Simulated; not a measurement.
# N_i (6-fold void) (−1) in a 54-atom cell of GaN (F-43m), part 2 of 2

How does the lattice of GaN (F-43m) respond to N_i (6-fold void) at charge −1, and which states lie at the filling edge? The model is a cell of 54 host atoms with 1 N put in.

Plane-wave PAW DFT, r2SCAN and HSE06; relaxation and single points of a defect supercell at fixed charge in a uniform background.

So far. Step 2 (Relaxation, r2SCAN): Among the atoms that came to bonding distance: N18–N55 1.51 Å (from 1.86).

**3. Levels and charges at this geometry (continued)**

Level of this step: plane-wave PAW DFT, r2SCAN; single point of a supercell at fixed charge in a uniform background; PAW set soft_1.

States next to the filling edge at the first k-point, on the run's own zero (eigenstates.tsv). The participation number counts the atoms that a state is spread over, of 55; bands count from 0.

```
spin  band  energy (eV)  occupation  participation  largest share on  share
both   240        8.964        2.00           34.9               N46   0.04
both   241        9.241        2.00           14.0               N36   0.16
both   242        9.425        2.00           34.8               N36   0.04
both   243        9.483        2.00           33.5               N54   0.07
both   244       10.718        2.00            5.0               N55   0.31
both   245       10.978        2.00            4.6               N55   0.33
both   246       12.409        0.00           52.8               N10   0.02
both   247       13.969        0.00           46.9              Ga17   0.05
both   248       14.141        0.00           51.3              Ga53   0.03
both   249       14.176        0.00           51.5              Ga27   0.03
both   250       14.411        0.00           46.9               Ga9   0.04
```

Under r2SCAN at the first k-point of a 2×2×2 shifted mesh, the highest filled state is spread over 5 of 55 atoms, and the lowest empty one, 1.43 eV above it, is spread over 53 of 55 atoms.

**4. Single point, HSE06**

Exact exchange opens the gap and lessens the self-interaction that spreads bound carriers; this run is a single point, since a relaxation would cost many times more. This run also reports how far each state near the gap is spread.

qm1.hybm/input.yaml reads:

```yaml
crystal:
  checkpoint: "../qm1.relax.run"
  host: checkpoint
total_charge: -1
basis:
  ecutwfc: 420
  xc_grid: 2
hamiltonian:
  xc: hse06
  pseudopotentials: { kind: paw, paw: { folder: soft_1 } }
kpoints:
  mp_grid: { grid: [2, 2, 2], shift: [0.5, 0.5, 0.5] }
scf:
  occupations: { method: fixed }
  max_iter: 80
output:
  forces: true
  charged_corrections:
    epsilon: 6.0
    static_epsilon: 10.56
    defect_position: [0.208333, 0.875, 0.708333]
  eigenvalues: true
  eigenstates: { localisation: true }
checkpoint:
  write: "../qm1.hybm.run"
  compress: false
  write_wavefunctions: false
  write_every: 100000
```

Launch:

```sh
$ dft run input.yaml --threads 32 --pin off --max-ram 84787MiB --backend cuda --events-out ev --progress --plain --runs-dir out --max-vram 78GiB
```

Numbers of over 12 decimals in the logs are rounded to 6 here.

The log of the run:

```text
[...]
davidson cushion auto → on  (no smearing: the cushion is to keep the highest requested band from converging to the state above it; pin scf.eigensolver.cushion to override)
[...]
Crystal: 55 atoms, lattice volume = 614.353 Å³
Basis set: ecut = 420 eV, 12039 PW (Γ), exchange–correlation on 128×128×128 points (8 copies of the dense FFT grid, shifted against one another)
Bands: 301, of which v1, the nominal top of the filled ones, is band 246 counted from 1 (245 counted from 0)
Symmetry: 1 space group operations
[...]
k-points: 4 of 8 (time reversal used)
[...]
SCF iter   1: F=—  HF=-112917.194436 eV  |Δ(HF+E_count)|=         —  Δρ=1.11e-1  dr2=6.90e1  Hψ=3614
[...]
SCF iter   2: F=—  HF=-112903.599752 eV  |Δ(HF+E_count)|=    1.36e1  Δρ=6.28e-2  dr2=1.51e1  Hψ=3292
[...]
hybrid SCF converged: 3 outer / 14 inner (+8 warm-up), last move |dexx| = 2.71e-8 eV, tail = 5.99e-8 eV
Stability not checked: this state was not tested for a lower state beside it, because the functional holds exact exchange (a hybrid, or Hartree-Fock), whose exchange loop this test does not read (fock_operator; see scf.lower_state_search)
Free energy (F): -112913.383026 eV
[...]
Internal energy: -112913.383026 eV  (E = F + TS)
E sigma→0 (E₀):  -112913.383026 eV
Fermi energy:    10.594078 eV
[...]
--- Forces (eV/Å), atoms counted from 1 ---
  atom   1  Ga    -0.02252381    -0.00112553    -0.00132797
  atom   2  N      0.00544389     0.00082666     0.00233172
  [... 1 atom left out ...]
  atom   4  N      0.00003641    -0.00781158     0.01700388
  atom   5  Ga    -0.01275385     0.01576148    -0.00948906
  atom   6  N      0.00551924    -0.00024603     0.01240683
  [... 49 more lines of this table ...]
  max |Σ_I F_I| component: 6.03e-5 eV/Å
[...]
E_corr1          = +0.407697  (monopole, q²α_M/2εL)
[...]
--- Band table (eV) ---
[...]
```

Run time: 17 s. Hardware: 1 × NVIDIA GB200 with 32 threads of Arm Neoverse V2, shared host; peak memory 3.5 GiB.

In the SCF lines HF is the Harris–Foulkes energy and dr2 the Hartree energy of the density residual, in eV; the loop may stop once dr2 is under the threshold and the program's other checks hold. Hψ counts applications of the Hamiltonian.

Under HSE06 at a 2×2×2 shifted mesh the largest force component on this structure is 0.32 eV/Å, so it isn't at rest in these settings.

Under HSE06 at the first k-point of a 2×2×2 shifted mesh, the highest filled state is spread over 5 of 55 atoms, and the lowest empty one, 2.26 eV above it, is spread over 53 of 55 atoms.

From the caveats of place-levels on the HSE06 run of this state at a 2×2×2 shifted mesh, each cut to its opening words:

- charge −1: how wide its charge is, is not read beside other atoms or cores, and a band state would take no correction
- charge −1: its alignment with the host at atomic sites is doubtful: the mean over the far sites moves by +0.1145 eV from their farther parts to their nearer, more than [...]
- charge −1: the far atoms show a dipole or second moment of the defect's charge, for which the correction takes or leaves out 0.404 eV: further moments aren't read, and [...]
- charge −1: its displacements don't fall off away from the defect: farther atoms stand 0.023 Å off the host's places

**5. Results**

| Property | Result |
| --- | --- |
| charge | −1 |
| total moment | none, the run has no spin polarisation |
| energy gained in the first finished relaxation of this state as set up | 7.17 eV, from the start as set up |
| largest displacement from the places given at the start (r2SCAN) | 1.17 Å |
| neighbours of N55 (r2SCAN) | N 1.51, Ga 1.80, Ga 1.97, Ga 1.97, N 2.54, N 2.76, N 2.76 Å |
| correction by place-levels, image charge and alignment (HSE06) | 0.08 eV |
| highest filled state at the first k-point (r2SCAN, 2×2×2 shifted mesh) | spread over 5 of 55 atoms |
| lowest empty state at the first k-point (r2SCAN, 2×2×2 shifted mesh) | 1.43 eV above it, spread over 53 of 55 atoms |
| highest filled state at the first k-point (HSE06, 2×2×2 shifted mesh) | spread over 5 of 55 atoms |
| lowest empty state at the first k-point (HSE06, 2×2×2 shifted mesh) | 2.26 eV above it, spread over 53 of 55 atoms |

In words: At charge −1 the cell relaxes by 7.17 eV from its start (a figure that depends in part on that start) in its first finished relaxation; after the last one (r2SCAN) atoms stand up to 1.17 Å from the places given at the start; at the first k-point (r2SCAN, 2×2×2 shifted mesh) the highest filled state is spread over 5 of 55 atoms and the lowest empty one lies 1.43 eV above it. place-levels (HSE06) holds charge −1 at 0 μB (lowest) and 2 μB (2.18 eV over the lowest), and puts (0/−1) at 2.80 eV and (−1/−2) at 5.11 eV (no change of the lowest state) above the valence top, with a gap of 3.00 eV. The energy fell by 7.175 eV from the randomly displaced start; against the sites as typed, N55 ends farthest off, by 1.17 Å. N55 ends 1.17 Å from where it was put, so the defect's name tells the start alone. Keep in mind (r2SCAN results): r2SCAN makes the gap too small and tends to spread out bound carriers.

[Logs are printed without paths, hosts, clocks, repeated set-up lines and the standing remarks that a program may print on its own settings, such as how far it seeks lower states.]

[Hosts, paths, dates, database ids (printed as entryN), source tags and the programs' standing remarks are cut or masked in the printed files.]

[A defect's name tells the site on which it was built; relaxed atoms can leave that site.]

[For some hosts the program warned that the k-mesh of the response run may be too coarse for force constants and the static dielectric constant; such warnings are not shown here.]
